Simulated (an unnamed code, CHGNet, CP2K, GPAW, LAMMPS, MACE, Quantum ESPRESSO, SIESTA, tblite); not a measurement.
# Running free surface of ionic liquid ethylammonium methanesulfonate at 400 K (95 atoms) with tblite

Aim: run free surface of ionic liquid ethylammonium methanesulfonate at 400 K (95 atoms) in tblite and see how near its forces come to a plane-wave reference.

Program: tblite 0.8.0. Level of theory: the method is named at each step. Results are calculated unless marked as measured.

### 1. Set-up

The cell holds 95 atoms: 15 C, 5 N, 55 H, 5 S and 15 O. Cell: a = 8.964 Å, b = 8.964 Å, c = 21.783 Å, α = 90.0°, β = 90.0°, γ = 90.0°. 5 ethylammonium, 5 methanesulfonate placed at random, at 1.24 g/cm³, as a film with 10 Å of vacuum; overlaps pushed apart, then 10 ps at 440 K with MMFF94 bonds, angles, torsions, charges and radii (Halgren, J. Comput. Chem. 17, 490 (1996)) in harmonic and 12-6 forms; charges of ions scaled by 0.8. Snapshot after 30 ps at 400 K and fixed volume. Vacuum lies along c.

The yardstick, on the same geometry:

- method: Kohn-Sham DFT, PBE, PAW, plane waves (unnamed code); cutoff 420 eV, Γ point, fermi-dirac smearing of 0.05 eV; PAW set soft_2
- r.m.s. force component: 1.199 eV/Å
- longest force: 6.798 eV/Å
- gap (highest filled to lowest empty level): 4.432 eV
- SCF cycles: 9
- time: 14 s on 4 threads of Arm Neoverse V2, shared host
- CPU time: 54 s

### 2. GFN2-xTB

Method: GFN2-xTB tight binding, diagonalisation.

run.py reads:

```python
import numpy as np
from ase.io import read
from tblite.ase import TBLite

atoms = read("structure.xyz")
atoms.calc = TBLite(method="GFN2-xTB", electronic_temperature=580, accuracy=1.0, max_iterations=250, mixer_damping=0.4, verbosity=1)
energy = atoms.get_potential_energy()
forces = atoms.get_forces()
print(f"energy {energy:.6f} eV")
print("forces (eV/A)")
for i, (a, f) in enumerate(zip(atoms, forces)):
    print(f"{i:4d} {a.symbol:2s} {f[0]:10.5f} {f[1]:10.5f} {f[2]:10.5f}")
print("charges (e)")
print(np.array2string(atoms.get_charges(), precision=4, suppress_small=True, max_line_width=110, threshold=100000))
```

structure.xyz reads:

```xyz
95
Lattice="8.96413 0.00000 0.00000 0.00000 8.96413 0.00000 0.00000 0.00000 21.78341" Properties=species:S:1:pos:R:3 pbc="T T T"
C 8.38406 0.03828 19.27614
C 7.30514 8.79928 20.34331
N 7.75155 0.41136 21.63899
H 0.27081 8.48204 19.63208
H 8.01797 8.54040 18.38346
H 8.66078 1.14158 19.19358
H 7.10111 7.76957 20.64239
H 6.31702 0.26606 20.12787
H 8.74854 0.27690 0.04945
H 7.22097 0.05378 0.65023
H 7.59647 1.41302 21.57952
C 4.22479 4.39879 0.14007
C 3.73804 3.09442 0.76569
N 2.40965 3.23847 1.30548
H 5.10319 4.19745 21.30875
H 3.38790 4.73898 21.32857
H 4.40578 5.13842 1.00552
H 4.32062 2.90554 1.66273
H 3.77829 2.31095 21.71414
H 1.77454 3.84131 0.71733
H 2.34331 3.69878 2.24434
H 1.86606 2.37173 1.34447
C 5.53347 2.95745 8.65498
C 5.69536 2.43018 7.26520
N 4.93036 3.33448 6.33069
H 5.87070 3.96833 8.69572
H 4.50905 2.96031 9.10525
H 6.15540 2.31848 9.24118
H 5.42724 1.45291 7.27653
H 6.77912 2.53515 6.97461
H 3.89339 3.15008 6.42022
H 5.10937 3.19580 5.28705
H 5.10821 4.33909 6.61497
C 6.13415 6.62853 2.50988
C 5.28202 6.05742 3.61779
N 4.48162 7.24642 4.20703
H 6.98126 7.24338 2.76780
H 6.66384 5.86649 2.04590
H 5.60339 7.12290 1.69562
H 5.88244 5.72216 4.49610
H 4.58838 5.29457 3.27993
H 3.95372 6.98503 5.12368
H 3.83979 7.66612 3.50234
H 5.21632 7.94589 4.52049
C 1.94934 0.10506 6.89184
C 1.26547 0.51499 5.51403
N 0.59396 8.28976 5.02914
H 2.64971 8.26439 6.67879
H 2.45124 0.84810 7.41703
H 1.16767 8.66840 7.55993
H 1.95248 0.86181 4.87665
H 0.46703 1.29917 5.64299
H 0.16682 8.58531 4.13798
H 8.71502 8.10286 5.57220
H 1.15700 7.38098 4.91957
C 1.42799 7.05065 0.61516
[... 35 atom lines left out ...]
O 4.77026 7.54511 7.41507
H 6.41984 7.08955 9.80057
H 7.89847 7.22634 8.85605
H 6.74389 8.54470 9.00395
```

The run is started by

```bash
$ OMP_NUM_THREADS=1 python run.py > output.txt
```

What it wrote:

```text
------------------------------------------------------------
  cycle        total energy    energy error   density error
------------------------------------------------------------
      1     -151.4968221126  -1.5293578E+02   2.3602274E-01
      2     -151.8996830251  -4.0286091E-01   1.2424707E-01
      3     -151.9603738725  -6.0690847E-02   4.2254136E-02
      4     -151.9677768778  -7.4030053E-03   1.5786626E-02
      5     -151.9699872058  -2.2103281E-03   6.8990554E-03
      6     -151.9703765921  -3.8938627E-04   2.6383040E-03
      7     -151.9704766346  -1.0004246E-04   8.7215854E-04
      8     -151.9704850838  -8.4492223E-06   4.6794668E-04
      9     -151.9704884710  -3.3871671E-06   1.4411170E-04
     10     -151.9704886820  -2.1108892E-07   7.6113075E-05
     11     -151.9704887253  -4.3295444E-08   1.3959530E-05
------------------------------------------------------------
energy -4135.327633 eV
forces (eV/A)
   0 C    -0.88926    1.27263    1.04972
   1 C    -0.27149   -0.12822    1.05350
   2 N    -0.27419   -0.37753   -0.41197
   3 H     0.99008   -0.48401    0.07454
   4 H     0.08721    0.21363   -0.70651
   5 H    -0.63598   -1.44436   -0.16340
   6 H     0.27516   -0.64518   -0.87126
   7 H     0.38912    0.18768   -0.33137
   8 H     0.65669   -0.03202    0.15498
   9 H    -0.26676    0.03929    0.58573
  10 H     0.07315    1.40169   -0.08180
  11 C    -0.35357    0.38584    1.54573
  12 C     1.02346   -0.37794   -0.83899
  13 N    -2.14753    1.12133   -0.33374
  14 H    -0.06244    0.50188    0.39562
  15 H     0.09774    0.46092   -0.40328
  16 H     0.02790   -0.92417   -1.71729
  17 H     0.77835   -0.84137   -0.35368
  18 H    -0.15704    0.62861    1.54958
  19 H     0.15343   -0.11465   -0.51793
  20 H     0.24896   -0.18962    0.28208
  21 H     0.17583   -0.93810   -0.08517
  22 C    -0.83755    0.09021    0.76104
  23 C     1.24215    3.67338   -1.07087
[...]
87 C    -0.43172    1.09598    0.26650
  88 S     0.09169    2.27256    1.38764
  89 O     0.53482    0.16200   -0.80814
  90 O    -0.07440   -2.19009   -0.33102
  91 O    -0.77617    0.00196   -0.59085
  92 H    -0.34351   -0.79923   -0.03110
  93 H     0.92548   -0.30113   -0.03938
  94 H     0.15697   -0.23764   -0.52202
charges (e)
[-0.0942  0.0017 -0.1701  0.0578  0.0584  0.0574  0.0936  0.0633  0.2644  0.2693  0.287  -0.1066  0.006
 -0.167   0.0728  0.0559  0.0404  0.0997  0.0634  0.26    0.2765  0.2594 -0.0995  0.011  -0.1876  0.064
  0.034   0.0456  0.0891  0.0782  0.2624  0.2611  0.2711 -0.1185  0.0076 -0.1575  0.0731  0.0774  0.0573
  0.0873  0.0901  0.2623  0.282   0.2647 -0.1081 -0.0054 -0.1549  0.0694  0.0643  0.0368  0.0836  0.0894
  0.2685  0.2748  0.2666 -0.1863  1.1133 -0.6558 -0.642  -0.6502  0.0687  0.0464  0.0574 -0.1812  1.0811
 -0.6372 -0.6721 -0.6501  0.0333  0.0505  0.0548 -0.1747  1.1154 -0.6535 -0.6488 -0.6234  0.0441  0.0608
  0.0627 -0.1424  1.0458 -0.6547 -0.6293 -0.6278  0.039   0.0279  0.0402 -0.1443  1.0319 -0.6486 -0.6197
 -0.6365  0.0399  0.0397  0.0365]
```

Banners, paths, timers and routine set-up lines are dropped from the logs unmarked, and long logs keep their key lines alone; longer cuts are marked.

Against the reference:

| Property | Result |
| --- | --- |
| r.m.s. force component | 1.019 eV/Å |
| r.m.s. difference of force components | 311.4 meV/Å |
| longest difference of force vectors | 1458 meV/Å |
| force difference over r.m.s. force | 25.97 % |
| slope of forces against the reference's | 0.8276 |
| correlation of force components | 0.9735 |

Length of the force difference by element (eV/Å):

```tsv
element	atoms	mean	most
C	15	0.58	0.95
H	55	0.29	0.53
N	5	0.41	0.51
O	15	0.74	0.93
S	5	1.2	1.5
```

Local excerpt of 10 atoms (numbers count through the whole input) about H7, picked at random; x, y, z are measured from there.

```tsv
atom	x	y	z	distance (Å)	bonds	Mulliken charge (e)	Fx	Fy	Fz (eV/Å)
H7	0.00	0.00	0.00	0.00	1	0.09	0.28	-0.65	-0.87
C2	0.20	1.03	-0.30	1.09	4	0.00	-0.27	-0.13	1.05
H8	-0.78	1.46	-0.51	1.74	1	0.06	0.39	0.19	-0.33
N3	0.65	1.61	1.00	2.00	4	-0.17	-0.27	-0.38	-0.41
H10	0.12	1.25	1.79	2.19	1	0.27	-0.27	0.04	0.59
C1	1.28	1.23	-1.37	2.24	4	-0.09	-0.89	1.27	1.05
O83	0.26	-2.35	0.44	2.40	1	-0.63	-0.32	0.13	0.47
H4	2.13	0.71	-1.01	2.47	1	0.06	0.99	-0.48	0.07
H9	1.65	1.47	1.19	2.51	1	0.26	0.66	-0.03	0.15
H5	0.92	0.77	-2.26	2.56	1	0.06	0.09	0.21	-0.71
```

Atoms are counted from 1 here, from 0 in the log.

Forces lie 26 % from the reference's.

### 3. GFN1-xTB

Method: GFN1-xTB tight binding, diagonalisation.

Changes to run.py since step 2:

```diff
@@ -5,3 +5,3 @@
 atoms = read("structure.xyz")
-atoms.calc = TBLite(method="GFN2-xTB", electronic_temperature=580, accuracy=1.0, max_iterations=250, mixer_damping=0.4, verbosity=1)
+atoms.calc = TBLite(method="GFN1-xTB", electronic_temperature=580, accuracy=1.0, max_iterations=250, mixer_damping=0.4, verbosity=1)
 energy = atoms.get_potential_energy()
```

structure.xyz is that of step 2.

What it wrote:

```text
------------------------------------------------------------
  cycle        total energy    energy error   density error
------------------------------------------------------------
      1     -161.4003818272  -1.6274893E+02   6.5219436E-01
      2     -161.9844537251  -5.8407190E-01   4.4604890E-01
      3     -160.8883955023   1.0960582E+00   3.7371442E-01
      4     -166.1539574331  -5.2655619E+00   4.2673081E-02
      5     -166.1809791771  -2.7021744E-02   2.4280912E-02
      6     -166.1841676630  -3.1884859E-03   1.0415558E-02
      7     -166.1876323853  -3.4647223E-03   5.2372980E-03
      8     -166.1889946822  -1.3622969E-03   9.8229142E-04
      9     -166.1890152509  -2.0568715E-05   2.7204419E-04
     10     -166.1890163294  -1.0784750E-06   1.2677739E-04
     11     -166.1890172246  -8.9525275E-07   3.5009244E-05
     12     -166.1890172700  -4.5382791E-08   9.2549274E-06
------------------------------------------------------------
energy -4522.233502 eV
forces (eV/A)
   0 C    -0.79849    1.43981    1.07184
   1 C    -0.29748   -0.16047    0.98687
   2 N    -0.11129   -0.00062   -0.10067
   3 H     1.07382   -0.52006    0.11448
   4 H     0.00485    0.13501   -0.74689
   5 H    -0.59129   -1.43715   -0.18030
   6 H     0.27465   -0.52391   -0.70867
   7 H     0.36382    0.22356   -0.20629
   8 H    -0.10394   -0.00999   -0.11354
   9 H    -0.02403    0.02510    0.06727
  10 H     0.05947    0.57097    0.17236
  11 C    -0.38153    0.52247    1.59553
[...]
90 O     0.23398   -2.47206   -0.24660
  91 O    -0.92016    0.20522   -0.37618
  92 H    -0.42274   -0.85007   -0.03821
  93 H     1.02951   -0.33012   -0.05300
  94 H     0.16519   -0.17933   -0.44245
charges (e)
[-0.0953  0.0703 -0.263   0.0517  0.05    0.0525  0.0685  0.0479  0.2794  0.2722  0.2893 -0.099   0.082
 -0.2712  0.0669  0.04    0.0318  0.0775  0.0492  0.2611  0.2892  0.2768 -0.1094  0.0857 -0.2867  0.057
  0.0377  0.0416  0.0677  0.0602  0.2758  0.2813  0.2831 -0.1192  0.087  -0.2498  0.0649  0.0676  0.0447
  0.0655  0.0603  0.2722  0.2809  0.2726 -0.107   0.0725 -0.25    0.0542  0.0534  0.0349  0.0633  0.0672
  0.2823  0.2682  0.2744 -0.0593  0.5684 -0.4817 -0.4845 -0.5026  0.0612  0.0451  0.0486 -0.0537  0.5775
 -0.4767 -0.5314 -0.4933  0.0405  0.0477  0.0523 -0.0432  0.5776 -0.5108 -0.4921 -0.4658  0.0418  0.0566
  0.0558 -0.0417  0.5826 -0.5225 -0.4773 -0.4847  0.0404  0.0331  0.0409 -0.0405  0.5748 -0.5098 -0.4881
 -0.4949  0.0436  0.0437  0.0405]
```

Against the reference:

* r.m.s. force component: 1.107 eV/Å
* r.m.s. difference of force components: 228.7 meV/Å
* longest difference of force vectors: 749.6 meV/Å
* force difference over r.m.s. force: 19.07 %
* slope of forces against the reference's: 0.908
* correlation of force components: 0.9835

Against the first run (26 %), the force difference from the reference is 19 %.

### 4. Side by side

Differences are against the plane-wave reference, forces as r.m.s. over components; share is that over the reference's r.m.s. force, slope the least-squares factor from reference forces to these. Total energies of different programs have different zeros and aren't compared.

```tsv
run	Δ force, r.m.s. (meV/Å)	share (%)	slope	cores	CPU time	memory (GiB)
reference	-	-	-	4	54 s	1.6
tblite GFN2-xTB	311	26.0	0.828	1	-	-
tblite GFN1-xTB	229	19.1	0.908	1	-	-
```

CPU time is summed over cores on a shared host, where runs went side by side, so it is rough. Memory under MPI is the largest rank's times the ranks.

Mean charges by element (e), by run and scheme:

```tsv
run	scheme	C	N	H	S	O
reference	Löwdin	-0.44	-0.35	+0.25	+2.36	-0.80
tblite GFN2-xTB	Mulliken	-0.09	-0.17	+0.12	+1.08	-0.64
tblite GFN1-xTB	Mulliken	-0.02	-0.26	+0.11	+0.58	-0.49
```

The reference's Löwdin charges lack the electrons that the projection spills, 0.052 e an atom on average.

### 5. Results

```
nearest in forces : tblite GFN1-xTB, 19 %
```

Tight binding differs by 19 % (tblite GFN1-xTB) to 26 % (tblite GFN2-xTB); it is another model, with fitted parameters of its own, and the xTB methods hold dispersion. Of the electronic-structure runs, tblite GFN1-xTB comes nearest, at 19 %. Charges hang on model, scheme and program or settings: among these rows the mean for S runs from +0.58 to +2.36 e. Periodic xTB results under one method name differ between programs and library versions. The network of contacts between molecules at the start is that of the classical potential that made the cell, and needn't be the one that DFT or experiment would give. The reference's PBE has no dispersion term, which matters for the binding between molecules or layers. The electronic-structure runs sample only Γ, in a cell whose shortest periodic width is 9 Å.

[Also dropped from logs without a mark: logging warnings of Python, and SIESTA's first energy breakdown and zero terms.]

[Logs are printed without paths, hosts, clocks, repeated set-up lines and the standing remarks that a program may print on its own settings, such as how far it seeks lower states.]

[Hosts, paths, dates, database ids (printed as entryN), source tags and the programs' standing remarks are cut or masked in the printed files.]

[The MMFF94 radii named for the starting cell were scaled by 0.96; in molecules described by MMFF94, hydrogen bound to N, O or S took a small fixed 12-6 site in their place.]

[This study's Quantum ESPRESSO runs used version 7.5.]
